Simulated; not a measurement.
# Si_Zr (+1) in a 96-atom cell of ZrO2 (P2_1/c)

Wanted: the geometry of Si_Zr at charge +1 in ZrO2 (P2_1/c), and the states that it brings. We take a cell of 96 host atoms with 1 Zr taken out and 1 Si put in.

Program: an electronic-structure code. Level of theory: plane-wave PAW DFT, r2SCAN; relaxation and single points of a defect supercell at fixed charge in a uniform background. Results are calculated unless marked as measured.

## (1) The starting structure

The cell holds 96 atoms: 31 Zr, 64 O and 1 Si. Its edges and angles: a = 10.304 Å, b = 10.454 Å, c = 10.658 Å, α = 90.0°, β = 99.4°, γ = 90.0°. It derives from ZrO2 (space group P2_1/c). Nearest the centre at fractional (0.638, 0.521, 0.605): Si88 at 0.00 Å, O90 at 2.05 Å, O24 at 2.07 Å, O68 at 2.15 Å, O77 at 2.16 Å, O91 at 2.17 Å, O93 at 2.26 Å, O58 at 2.27 Å. The cell carries charge +1.

The host's dielectric constants go in as inputs: principal values (4.99, 5.46, 5.48) for the electrons alone, principal values (17.55, 22.75, 24.92) with the ions, computed on the host (DFPT, PBEsol, on the r2SCAN cell), and a cell off the functional's own equilibrium shifts the ionic part.

The cell's shortest repeat is 10.3 Å.

The total moment is held at 1 μB.

## (2) Geometry, r2SCAN

Each atom starts 0.05 Å or so off its site in a random direction. Forces are taken at one point at (¼, ¼, ¼). The cell holds 1 electron fewer than the neutral one, with a uniform background that keeps it neutral on the whole. The electron count is odd, so at least one spin is unpaired; this run locks the moment at 1 μB.

The input, qp1_M1.relax/input.yaml:

```yaml
crystal:
  lattice:
    - [10.30448712, 0.0, 0.00352834]
    - [0.0, 10.45403705, 0.0]
    - [-1.74354127, 0.0, 10.51483505]
  atoms:
    - { symbol: Zr, position: [0.36192815, 0.47894413, 0.39512011] }
    - { symbol: Zr, position: [0.36192815, 0.27105587, 0.14512011] }
[... 7 atom lines left out ...]
    - { symbol: O, position: [0.22480158, 0.37131398, 0.48895345] }
    - { symbol: O, position: [0.4653976, 0.33315554, 0.32798761] }
[... 1 atom line left out ...]
    - { symbol: Zr, position: [0.36192815, 0.47894413, 0.89512011] }
    - { symbol: Zr, position: [0.36192815, 0.27105587, 0.64512011] }
[... 8 atom lines left out ...]
    - { symbol: O, position: [0.4653976, 0.33315554, 0.82798761] }
    - { symbol: O, position: [0.4653976, 0.41684446, 0.57798761] }
[... 4 atom lines left out ...]
    - { symbol: O, position: [0.0346024, 0.58315554, 0.42201239] }
[... 3 atom lines left out ...]
    - { symbol: O, position: [0.27519842, 0.62131398, 0.26104655] }
[... 1 atom line left out ...]
    - { symbol: O, position: [0.4653976, 0.83315554, 0.32798761] }
[... 2 atom lines left out ...]
    - { symbol: Zr, position: [0.36192815, 0.77105587, 0.64512011] }
[... 2 atom lines left out ...]
    - { symbol: O, position: [0.0346024, 0.58315554, 0.92201239] }
    - { symbol: O, position: [0.0346024, 0.66684446, 0.67201239] }
    - { symbol: O, position: [0.27519842, 0.62868602, 0.51104655] }
[... 1 atom line left out ...]
    - { symbol: O, position: [0.27519842, 0.62131398, 0.76104655] }
[... 1 atom line left out ...]
    - { symbol: O, position: [0.4653976, 0.83315554, 0.82798761] }
    - { symbol: O, position: [0.4653976, 0.91684446, 0.57798761] }
    - { symbol: Zr, position: [0.86192815, 0.47894413, 0.39512011] }
[... 1 atom line left out ...]
    - { symbol: Zr, position: [0.63807185, 0.22894413, 0.35487989] }
[... 4 atom lines left out ...]
    - { symbol: O, position: [0.72480158, 0.37868602, 0.23895345] }
[... 1 atom line left out ...]
    - { symbol: O, position: [0.72480158, 0.37131398, 0.48895345] }
[... 2 atom lines left out ...]
    - { symbol: Zr, position: [0.86192815, 0.47894413, 0.89512011] }
    - { symbol: Zr, position: [0.86192815, 0.27105587, 0.64512011] }
    - { symbol: Zr, position: [0.63807185, 0.22894413, 0.85487989] }
[... 2 atom lines left out ...]
    - { symbol: O, position: [0.5346024, 0.16684446, 0.67201239] }
    - { symbol: O, position: [0.77519842, 0.12868602, 0.51104655] }
    - { symbol: O, position: [0.72480158, 0.37868602, 0.73895345] }
    - { symbol: O, position: [0.77519842, 0.12131398, 0.76104655] }
    - { symbol: O, position: [0.72480158, 0.37131398, 0.98895345] }
    - { symbol: O, position: [0.9653976, 0.33315554, 0.82798761] }
    - { symbol: O, position: [0.9653976, 0.41684446, 0.57798761] }
[... 2 atom lines left out ...]
    - { symbol: Zr, position: [0.63807185, 0.72894413, 0.35487989] }
[... 1 atom line left out ...]
    - { symbol: O, position: [0.5346024, 0.58315554, 0.42201239] }
    - { symbol: O, position: [0.5346024, 0.66684446, 0.17201239] }
    - { symbol: O, position: [0.77519842, 0.62868602, 0.01104655] }
[... 1 atom line left out ...]
    - { symbol: O, position: [0.77519842, 0.62131398, 0.26104655] }
    - { symbol: O, position: [0.72480158, 0.87131398, 0.48895345] }
[... 3 atom lines left out ...]
    - { symbol: Zr, position: [0.86192815, 0.77105587, 0.64512011] }
    - { symbol: Zr, position: [0.63807185, 0.72894413, 0.85487989] }
    - { symbol: Si, position: [0.63807185, 0.52105587, 0.60487989] }
    - { symbol: O, position: [0.5346024, 0.58315554, 0.92201239] }
    - { symbol: O, position: [0.5346024, 0.66684446, 0.67201239] }
    - { symbol: O, position: [0.77519842, 0.62868602, 0.51104655] }
    - { symbol: O, position: [0.72480158, 0.87868602, 0.73895345] }
    - { symbol: O, position: [0.77519842, 0.62131398, 0.76104655] }
[... 2 atom lines left out ...]
    - { symbol: O, position: [0.9653976, 0.91684446, 0.57798761] }
  host:
    repeats: [2, 2, 2]
    atoms:
      - { symbol: Zr, position: [0.7238563, 0.95788826, 0.79024022] }
      - { symbol: Zr, position: [0.7238563, 0.54211174, 0.29024022] }
      # ... 10 more atoms of the perfect host
total_charge: 1
basis:
  ecutwfc: 500
  xc_grid: 2
hamiltonian:
  xc: r2scan
  pseudopotentials: { kind: paw, paw: { folder: soft_1 } }
kpoints:
  mp_grid: { grid: [1, 1, 1], shift: [0.25, 0.25, 0.25] }
magnetization:
  spin_polarized: true
  initial_magnetization: 1
  spin_locking: { lock_magnetization: hard }
scf:
  occupations: { method: fixed }
  max_iter: 100
output:
  forces: true
  charged_corrections:
    epsilon: [[5.41, 0.0, 0.17], [0.0, 5.46, 0.0], [0.17, 0.0, 5.06]]
    static_epsilon: [[24.57, 0.0, 1.56], [0.0, 22.75, 0.0], [1.56, 0.0, 17.9]]
    defect_position: [0.638072, 0.521056, 0.60488]
relax:
  f_tol: 0.02
  max_steps: 80
  random_displacement: { amplitude: 0.05, seed: 938 }
checkpoint:
  write: "../qp1_M1.relax.run"
  compress: false
  write_wavefunctions: true
  write_every: 100000
```

Launch:

```console
$ dft run input.yaml --threads 8 --pin off --max-ram 15073MiB --backend cpu --events-out ev --progress --plain --runs-dir out
```

Numbers of over 12 decimals in the logs are rounded to 6 here.

The log of the run:

```text
[... repeated set-up lines and file paths are left out, and long positions are rounded to six places ...]
Warning: This run holds its total moment fixed (magnetization.spin_locking.lock_magnetization: hard) and mixes its density by anderson or broyden (scf.mixing.algorithm, typed or taken by auto). [...]
Engine: dft, aarch64-unknown-linux-gnu
Pseudopotentials: kind: paw
Pseudopotential: Zr, paw, valence charge 12, recommended cutoff 500 eV (meta_gga), soft_1/Zr.paw
Pseudopotential: O, paw, valence charge 6, recommended cutoff 500 eV (meta_gga), soft_1/O.paw
Pseudopotential: Si, paw, valence charge 4, recommended cutoff 500 eV (meta_gga), soft_1/Si.paw
Functional definition: r2SCAN
  parameter k0 = 0.174
  parameter k1 = 0.065
  parameter a1 = 4.9479
  exchange = r2scan_x(k0 = k0, k1 = k1, a1 = a1)
  correlation = r2scan_c
Crystal: 96 atoms, lattice volume = 1132.759 Å³
Basis set: ecut = 500 eV, 28759 PW (Γ), exchange–correlation on 160×160×160 points (8 copies of the dense FFT grid, shifted against one another)
Bands: 476, of which v1, the nominal top of the filled ones, is band 380 counted from 1 (379 counted from 0)
Symmetry: 1 space group operations
k-points: 1
Non-local potential: Zr, projectors of the file, l = 0: 3, l = 1: 2, l = 2: 2, l = 3: 1
Non-local potential: O, projectors of the file, l = 0: 2, l = 1: 2, l = 2: 1
Non-local potential: Si, projectors of the file, l = 0: 2, l = 1: 2, l = 2: 1
PAW form: soft (Blöchl's): semilocal exchange-correlation on the pseudo side does not see the compensation charge
PAW frozen core: Zr, regenerated for the run's functional (the file was generated under x = pbe(κ = 0.804, μ = 0.219515), c = pbe(β = 0.066725))
PAW frozen core: O, regenerated for the run's functional (the file was generated under x = pbe(κ = 0.804, μ = 0.219515), c = pbe(β = 0.066725))
PAW frozen core: Si, regenerated for the run's functional (the file was generated under x = pbe(κ = 0.804, μ = 0.219515), c = pbe(β = 0.066725))
PAW one-centre angular grid: Zr, 590 points (default); XC on 160 Gauss nodes
PAW one-centre angular grid: O, 302 points (default); XC on 160 Gauss nodes
PAW one-centre angular grid: Si, 302 points (default); XC on 160 Gauss nodes
Initial density: superposition of atomic densities (chi_scale 0.1, normalization cell, long waves kept (reshape's long-wave potential 0.33 eV rms))
Starting moments: Σ|m| = 1 μB on 96 of 96 sites
Initial wavefunctions: pseudopotential atomic-orbital guess
Functional: x = r2scan, c = r2scan; τ floored in thin density (d = 2e-4 eV/Å³)
SCF iter   1: F=—  HF=-167271.688056 eV  |F-HF|=—  |Δ(HF+E_count)|=         —  Δρ=3.65e-2 (↑3.29e-2 ↓3.65e-2)  dr2=7.36e1  dr2_τ=2.20e0  dr2_m=4.86e-1  M=1.000 μB ∫|m|=1.093 μB  β_m=1.20  ethr=3.10e-3  ⟨swp⟩=4.0  Hψ=2586  notcnv=0  defer=184
preconditioner: auto → Resta (q_TF=auto, 2.552 Å⁻¹)  ε∞=3.7  [insulator: Δε(μ)=0.294 eV  Ē_g=17.684 eV  n_scr=316 (ndim 8)  ℏωp=29.1 eV  f_vac=0.000  ε∞_Penn≈3.7]
spin=Collinear: Resta preconditioning applied to the charge; magnetization (m = ρ↑ − ρ↓) channel mixes plain (no charge-response kernel on spin).
SCF iter   2: F=—  HF=-167266.825176 eV  |F-HF|=—  |Δ(HF+E_count)|=    4.86e0  Δρ=2.25e-2 (↑2.25e-2 ↓2.22e-2)  dr2=2.75e1  dr2_τ=2.98e-1  dr2_m=2.67e-2  M=1.000 μB ∫|m|=1.173 μB  β_m=1.20  ethr=3.10e-3  ⟨swp⟩=3.5  Hψ=1512  notcnv=0  defer=185  κ⁻¹=1.0e0(r=1)
SCF iter   3: F=—  HF=-167268.295463 eV  |F-HF|=—  |Δ(HF+E_count)|=    1.47e0  Δρ=1.81e-2 (↑1.36e-2 ↓1.81e-2)  dr2=9.35e0  dr2_τ=1.26e-1  dr2_m=2.95e-1  M=1.000 μB ∫|m|=1.406 μB  β_m=1.20  ethr=3.10e-3  ⟨swp⟩=4.0  Hψ=1473  notcnv=0  defer=187  κ⁻¹=1.1e-1(r=2)
SCF iter   4: F=—  HF=-167268.272900 eV  |F-HF|=—  |Δ(HF+E_count)|=   2.26e-2  Δρ=1.24e-2 (↑1.03e-2 ↓1.24e-2)  dr2=4.62e0  dr2_τ=7.91e-2  dr2_m=1.95e-1  M=1.000 μB ∫|m|=1.371 μB  β_m=1.20  ethr=1.23e-3  ⟨swp⟩=3.0  Hψ=1447  notcnv=0  defer=189  κ⁻¹=9.1e-2(r=3)
SCF iter   5: F=—  HF=-167268.460111 eV  |F-HF|=—  |Δ(HF+E_count)|=   1.87e-1  Δρ=7.34e-3 (↑5.91e-3 ↓7.34e-3)  dr2=1.57e0  dr2_τ=2.96e-2  dr2_m=7.63e-2  M=1.000 μB ∫|m|=1.362 μB  β_m=1.20  ethr=6.08e-4  ⟨swp⟩=3.0  Hψ=1159  notcnv=0  defer=189  κ⁻¹=3.8e-2(r=4)
SCF iter   6: F=—  HF=-167268.612453 eV  |F-HF|=—  |Δ(HF+E_count)|=   1.52e-1  Δρ=6.44e-3 (↑3.11e-3 ↓6.44e-3)  dr2=1.30e0  dr2_τ=1.51e-2  dr2_m=8.23e-2  M=1.000 μB ∫|m|=1.399 μB  β_m=1.20  ethr=2.07e-4  ⟨swp⟩=3.0  Hψ=1244  notcnv=0  defer=189  κ⁻¹=6.8e-3(r=5)
SCF iter   7: F=—  HF=-167268.610257 eV  |F-HF|=—  |Δ(HF+E_count)|=   2.20e-3  Δρ=5.30e-3 (↑1.83e-3 ↓5.30e-3)  dr2=7.40e-1  dr2_τ=9.67e-3  dr2_m=6.22e-2  M=1.000 μB ∫|m|=1.377 μB  β_m=1.20  ethr=1.72e-4  ⟨swp⟩=3.0  Hψ=971  notcnv=0  defer=189  κ⁻¹=5.5e-3(r=6)
SCF iter   8: F=—  HF=-167268.596034 eV  |F-HF|=—  |Δ(HF+E_count)|=   1.42e-2  Δρ=3.43e-3 (↑8.44e-4 ↓3.43e-3)  dr2=3.24e-1  dr2_τ=3.53e-3  dr2_m=2.84e-2  M=1.000 μB ∫|m|=1.355 μB  β_m=1.20  ethr=9.75e-5  ⟨swp⟩=3.0  Hψ=1011  notcnv=0  defer=189  κ⁻¹=7.1e-4(r=7)
SCF iter   9: F=—  HF=-167268.613031 eV  |F-HF|=—  |Δ(HF+E_count)|=   1.70e-2  Δρ=5.18e-3 (↑6.39e-4 ↓5.18e-3)  dr2=7.31e-1  dr2_τ=7.63e-3  dr2_m=6.86e-2  M=1.000 μB ∫|m|=1.387 μB  β_m=1.20  ethr=4.27e-5  ⟨swp⟩=2.0  Hψ=789  notcnv=0  defer=189  κ⁻¹=6.3e-4(r=8)
SCF iter  10: F=—  HF=-167268.596446 eV  |F-HF|=—  |Δ(HF+E_count)|=   1.66e-2  Δρ=2.20e-3 (↑4.27e-4 ↓2.20e-3)  dr2=1.34e-1  dr2_τ=1.35e-3  dr2_m=1.21e-2  M=1.000 μB ∫|m|=1.338 μB  β_m=1.20  ethr=4.27e-5  ⟨swp⟩=3.0  Hψ=896  notcnv=0  defer=189  κ⁻¹=3.5e-4(r=8)
SCF iter  11: F=—  HF=-167268.597213 eV  |F-HF|=—  |Δ(HF+E_count)|=   7.66e-4  Δρ=2.03e-3 (↑2.78e-4 ↓2.03e-3)  dr2=1.17e-1  dr2_τ=1.11e-3  dr2_m=1.02e-2  M=1.000 μB ∫|m|=1.338 μB  β_m=1.20  ethr=1.77e-5  ⟨swp⟩=2.0  Hψ=893  notcnv=0  defer=189  κ⁻¹=9.4e-5(r=8)
SCF iter  12: F=—  HF=-167268.601826 eV  |F-HF|=—  |Δ(HF+E_count)|=   4.61e-3  Δρ=3.20e-3 (↑2.09e-4 ↓3.20e-3)  dr2=2.84e-1  dr2_τ=2.76e-3  dr2_m=2.62e-2  M=1.000 μB ∫|m|=1.355 μB  β_m=1.20  ethr=1.54e-5  ⟨swp⟩=2.0  Hψ=770  notcnv=0  defer=187  κ⁻¹=1.3e-4(r=8)
SCF iter  13: F=—  HF=-167268.598157 eV  |F-HF|=—  |Δ(HF+E_count)|=   3.67e-3  Δρ=1.95e-3 (↑1.27e-4 ↓1.95e-3)  dr2=1.07e-1  dr2_τ=1.03e-3  dr2_m=9.77e-3  M=1.000 μB ∫|m|=1.337 μB  β_m=1.20  ethr=1.54e-5  ⟨swp⟩=1.0  Hψ=768  notcnv=0  defer=184  κ⁻¹=3.2e-5(r=8)
SCF iter  14: F=—  HF=-167268.597445 eV  |F-HF|=—  |Δ(HF+E_count)|=   7.11e-4  Δρ=1.28e-3 (↑7.33e-5 ↓1.28e-3)  dr2=4.40e-2  dr2_τ=4.39e-4  dr2_m=4.40e-3  M=1.000 μB ∫|m|=1.333 μB  β_m=1.20  ethr=1.42e-5  ⟨swp⟩=1.0  Hψ=768  notcnv=0  defer=184  κ⁻¹=3.1e-5(r=8)
[...]
relax step  14: F+E_penalty+E_count = -167273.64638142 eV  Δ(F+E_penalty+E_count) = -6.137e-4 eV  max|allowed force component| = 3.567e-2 eV/Å  Δτ_max = 0.0102 Å  (11 SCF iters, accepted)
relax step  15: F+E_penalty+E_count = -167273.64716261 eV  Δ(F+E_penalty+E_count) = -7.812e-4 eV  max|allowed force component| = 4.990e-2 eV/Å  Δτ_max = 0.0312 Å  (11 SCF iters, dr2 threshold 5.13e-7 eV, accepted)
relax step  16: F+E_penalty+E_count = -167273.64788967 eV  Δ(F+E_penalty+E_count) = -7.271e-4 eV  max|allowed force component| = 3.168e-2 eV/Å  Δτ_max = 0.0066 Å  (7 SCF iters, dr2 threshold 2.49e-6 eV, accepted)
relax step  17: F+E_penalty+E_count = -167273.64844723 eV  Δ(F+E_penalty+E_count) = -5.576e-4 eV  max|allowed force component| = 1.629e-2 eV/Å  Δτ_max = 0.0082 Å  (9 SCF iters, dr2 threshold 4.04e-7 eV, accepted)
iter 1 solved again at ethr=3.04e-11 eV; its pass at ethr=3.10e-3 eV (dr2=2.31e-7 eV) is discarded
SCF iter   1: F=—  HF=-167273.648447 eV  |F-HF|=—  |Δ(HF+E_count)|=         —  Δρ=2.72e-6 (↑2.12e-6 ↓2.72e-6)  dr2=2.31e-7  dr2_τ=2.49e-9  dr2_m=6.04e-9  M=1.000 μB ∫|m|=1.189 μB  β_m=1.20  ethr=3.04e-11  ⟨swp⟩=1.0  Hψ=2306  notcnv=0  defer=185
SCF iter   2: F=—  HF=-167273.648447 eV  |F-HF|=—  |Δ(HF+E_count)|=   7.04e-9  Δρ=1.96e-6 (↑1.69e-6 ↓1.96e-6)  dr2=1.40e-7  dr2_τ=1.03e-9  dr2_m=8.63e-10  M=1.000 μB ∫|m|=1.189 μB  β_m=1.20  ethr=3.04e-11  ⟨swp⟩=2.0  Hψ=1025  notcnv=0  defer=185  κ⁻¹=1.0e0(r=1)
SCF iter   3: F=-167273.648447 eV  HF=-167273.648447 eV  |F-HF|=2.97e-9  |Δ(HF+E_count)|=   1.85e-8  Δρ=1.16e-6 (↑9.48e-7 ↓1.16e-6)  dr2=3.91e-8  dr2_τ=6.29e-10  dr2_m=1.20e-9  M=1.000 μB ∫|m|=1.189 μB  ethr=1.32e-11  ⟨swp⟩=3.0  Hψ=2230  notcnv=0
SCF 18 converged in 3 iterations: F = -167273.648447 eV  dr2 = 3.91e-8
relax step  18: F+E_penalty+E_count = -167273.64844728 eV  Δ(F+E_penalty+E_count) = -5.550e-8 eV  max|allowed force component| = 1.625e-2 eV/Å  Δτ_max = 0.0000 Å  (3 SCF iters, accepted)
NSCF: frozen V_eff on 1 k-points
the band table was solved once a step of the walk had ended and its energy, with any forces and stress, was formed, with the checks that follow a solve (3948 applications of the Hamiltonian). They found nothing against the state; [...]
iter 1 solved again at ethr=5.16e-12 eV; its pass at ethr=3.10e-3 eV (dr2=3.92e-8 eV) is discarded
SCF iter   1: F=—  HF=-167273.648447 eV  |F-HF|=—  |Δ(HF+E_count)|=         —  Δρ=1.16e-6 (↑9.48e-7 ↓1.16e-6)  dr2=3.92e-8  dr2_τ=6.31e-10  dr2_m=1.21e-9  M=1.000 μB ∫|m|=1.189 μB  β_m=1.20  ethr=5.16e-12  ⟨swp⟩=2.0  Hψ=3381  notcnv=0
SCF iter   2: F=-167273.648447 eV  HF=-167273.648447 eV  |F-HF|=2.56e-9  |Δ(HF+E_count)|=   5.24e-9  Δρ=7.10e-7 (↑6.79e-7 ↓7.10e-7)  dr2=2.06e-8  dr2_τ=1.32e-10  dr2_m=4.76e-11  M=1.000 μB ∫|m|=1.189 μB  ethr=5.16e-12  ⟨swp⟩=3.0  Hψ=1729  notcnv=0
SCF 19 converged in 2 iterations: F = -167273.648447 eV  dr2 = 2.06e-8
NSCF: frozen V_eff on 1 k-points
the band table was solved once a step of the walk had ended and its energy, with any forces and stress, was formed, with the checks that follow a solve (2659 applications of the Hamiltonian). They found nothing against the state; [...]
SCF converged after 2 iterations
Stability not checked: this state was not tested for a lower state beside it, because the mixer in use, unlike msr1, does not test its closes by its own steps (another_mixer; see scf.mixing.algorithm and scf.lower_state_search)
Magnetization: 1.0000 μB (380.0000 up, 379.0000 down)
Absolute magnetization: 1.1895 μB (∫|ρ↑−ρ↓|, with the PAW one-centre terms)
Spin contamination: 0.0074 ħ² per cell (⟨S²⟩ above its minimum at these occupations)
Per-site moments (μB) at R_I (Å): [(-0.00145984, 0.844744), (5.0421037341710863e-5, 0.846521), (9.241636918557605e-6, 0.845192), [... 93 left out ...]
Free energy (F): -167273.648447 eV
Harris-Foulkes:  -167273.648447 eV  (|F-HF|=2.56e-9)
Internal energy: -167273.648447 eV  (E = F + TS)
E sigma→0 (E₀):  -167273.648447 eV
Fermi energy:    9.815845 (↑ 9.787186, ↓ 9.815845) eV
--- Per-component energies (eV) ---
  E_band       = -3646.196989
  E_kinetic    = 20736.130755
  E_local      = -39713.883872  (includes V_loc(G=0)·N_el)
  E_nonlocal   = 5539.791993
  E_hartree    = 13876.773566
  E_xc         = -9274.876553
  E_vxc        = -12942.202044  (∫ρ·V_xc dr)
  E_paw        = -103452.900183  (= ΣΔE_a)
  E_vpaw       = -5810.880196  (= ΣTr[D̂ρ^β])
  E_aug_tail   = 0.017110  (compensation charges beyond the density's cutoff)
  E_vtau       = 791.283490  (kinetic-family band-sum trace: ∫τ·v_τ [+ j·A + Jᵃ·Aᵃ] dr)
  E_ewald      = -54977.473602
  E_core_change = -7.227662  (= ΣΔE_core)
  E_smearing   = -0.000000  (= −TS)
  E_closure    = -0.000000  (closes the sum)
  E_deformation_potential = 19.897483  (in the stress; not in F)
  Σ components = -167273.648447   (vs F -167273.648447, Δ=0.00e0)
--- Forces (eV/Å), atoms counted from 1 ---
  atom   1  Zr    -0.00371568    -0.00152691    -0.00370798
  atom   2  Zr    -0.00145128    -0.00140637     0.00085193
  [... 21 atoms left out ...]
  atom  24  O      0.00592699     0.00336817     0.00642533
  [... 33 atoms left out ...]
  atom  58  O      0.00152845    -0.00280439    -0.00180601
  [... 9 atoms left out ...]
  atom  68  O      0.00351829    -0.00546779     0.00434420
  [... 8 atoms left out ...]
  atom  77  O     -0.00042059     0.00037416     0.00169662
  [... 9 atoms left out ...]
  atom  87  Zr    -0.00187844     0.00345324     0.00453566
  atom  88  Si     0.00823244     0.00863947    -0.01624659
  [... 1 atom left out ...]
  atom  90  O     -0.00916640    -0.00235366    -0.00369145
  atom  91  O     -0.00756471    -0.00629343     0.00557871
  [... 1 atom left out ...]
  atom  93  O     -0.00550725    -0.00071766     0.00318252
  [... 3 atoms left out ...]
  max |Σ_I F_I| component: 7.97e-4 eV/Å
--- Charged-cell corrections in eV (Makov–Payne, q = +1.000 e, ε = [[24.570, 0.000, 1.560], [0.000, 22.750, 0.000], [1.560, 0.000, 17.900]]) ---
  F (periodic)     = -167273.648447  (uncorrected; the corrections below are reported, never added to it)
  E_corr1          = +0.090423  (monopole, q²α_M/2ε̄L, of the cell on which ε is isotropic)
  F Makov-Payne    = -167273.558024  (F + E_corr1; no measured alignment; for a localised charge, not one spread in a band: unchecked)
  no potential alignment in this run, which stands beside a crystal: run the host's input off dft write-host-input, and read the two finished runs by dft place-levels (neither reads a slab, a wire or a sheet, whose cell leaves a vacuum)
--- Band table (eV) ---
  k-point 0 ↑: bands = ["-39.4308", "-39.3104", "-39.3037", "-39.2192", [... 468 left out ...] "17.2801", "17.3300", "17.3758", "17.4103"]
  k-point 0 ↓: bands = ["-39.4348", "-39.3120", "-39.3040", "-39.2193", [... 468 left out ...] "17.2830", "17.3342", "17.3785", "17.4164"]
--- Relaxed structure (18 steps of the walk, 17 accepted, 0 SCFs on fresh bases) ---
  F+E_penalty+E_count = -167273.64844728 eV   max|allowed force component| = 1.625e-2 eV/Å
  atoms:
    - { symbol: Zr, position: [0.361768, 0.478724, 0.392830] }
    - { symbol: Zr, position: [0.359609, 0.269355, 0.143518] }
    [... 21 atoms left out ...]
    - { symbol: O, position: [0.482330, 0.419835, 0.578748] }
    [... 33 atoms left out ...]
    - { symbol: O, position: [0.710392, 0.378125, 0.488064] }
    [... 9 atoms left out ...]
    - { symbol: O, position: [0.722213, 0.417095, 0.715094] }
    [... 8 atoms left out ...]
    - { symbol: O, position: [0.542198, 0.570654, 0.429040] }
    [... 9 atoms left out ...]
    - { symbol: Zr, position: [0.642861, 0.728082, 0.863740] }
    - { symbol: Si, position: [0.631395, 0.501715, 0.576797] }
    [... 1 atom left out ...]
    - { symbol: O, position: [0.560364, 0.628368, 0.665713] }
    - { symbol: O, position: [0.758913, 0.611669, 0.535860] }
    [... 1 atom left out ...]
    - { symbol: O, position: [0.794682, 0.650104, 0.789267] }
    [... 3 atoms left out ...]
```

It took 15 min on 8 threads of Arm Neoverse V2, shared host; peak memory 7.5 GiB.

[end of part 1 of 2]

[Logs are printed without paths, hosts, clocks, repeated set-up lines and the standing remarks that a program may print on its own settings, such as how far it seeks lower states.]

[Hosts, paths, dates, database ids (printed as entryN), source tags and the programs' standing remarks are cut or masked in the printed files.]

[A defect's name tells the site on which it was built; relaxed atoms can leave that site.]

[For some hosts the program warned that the k-mesh of the response run may be too coarse for force constants and the static dielectric constant; such warnings are not shown here.]
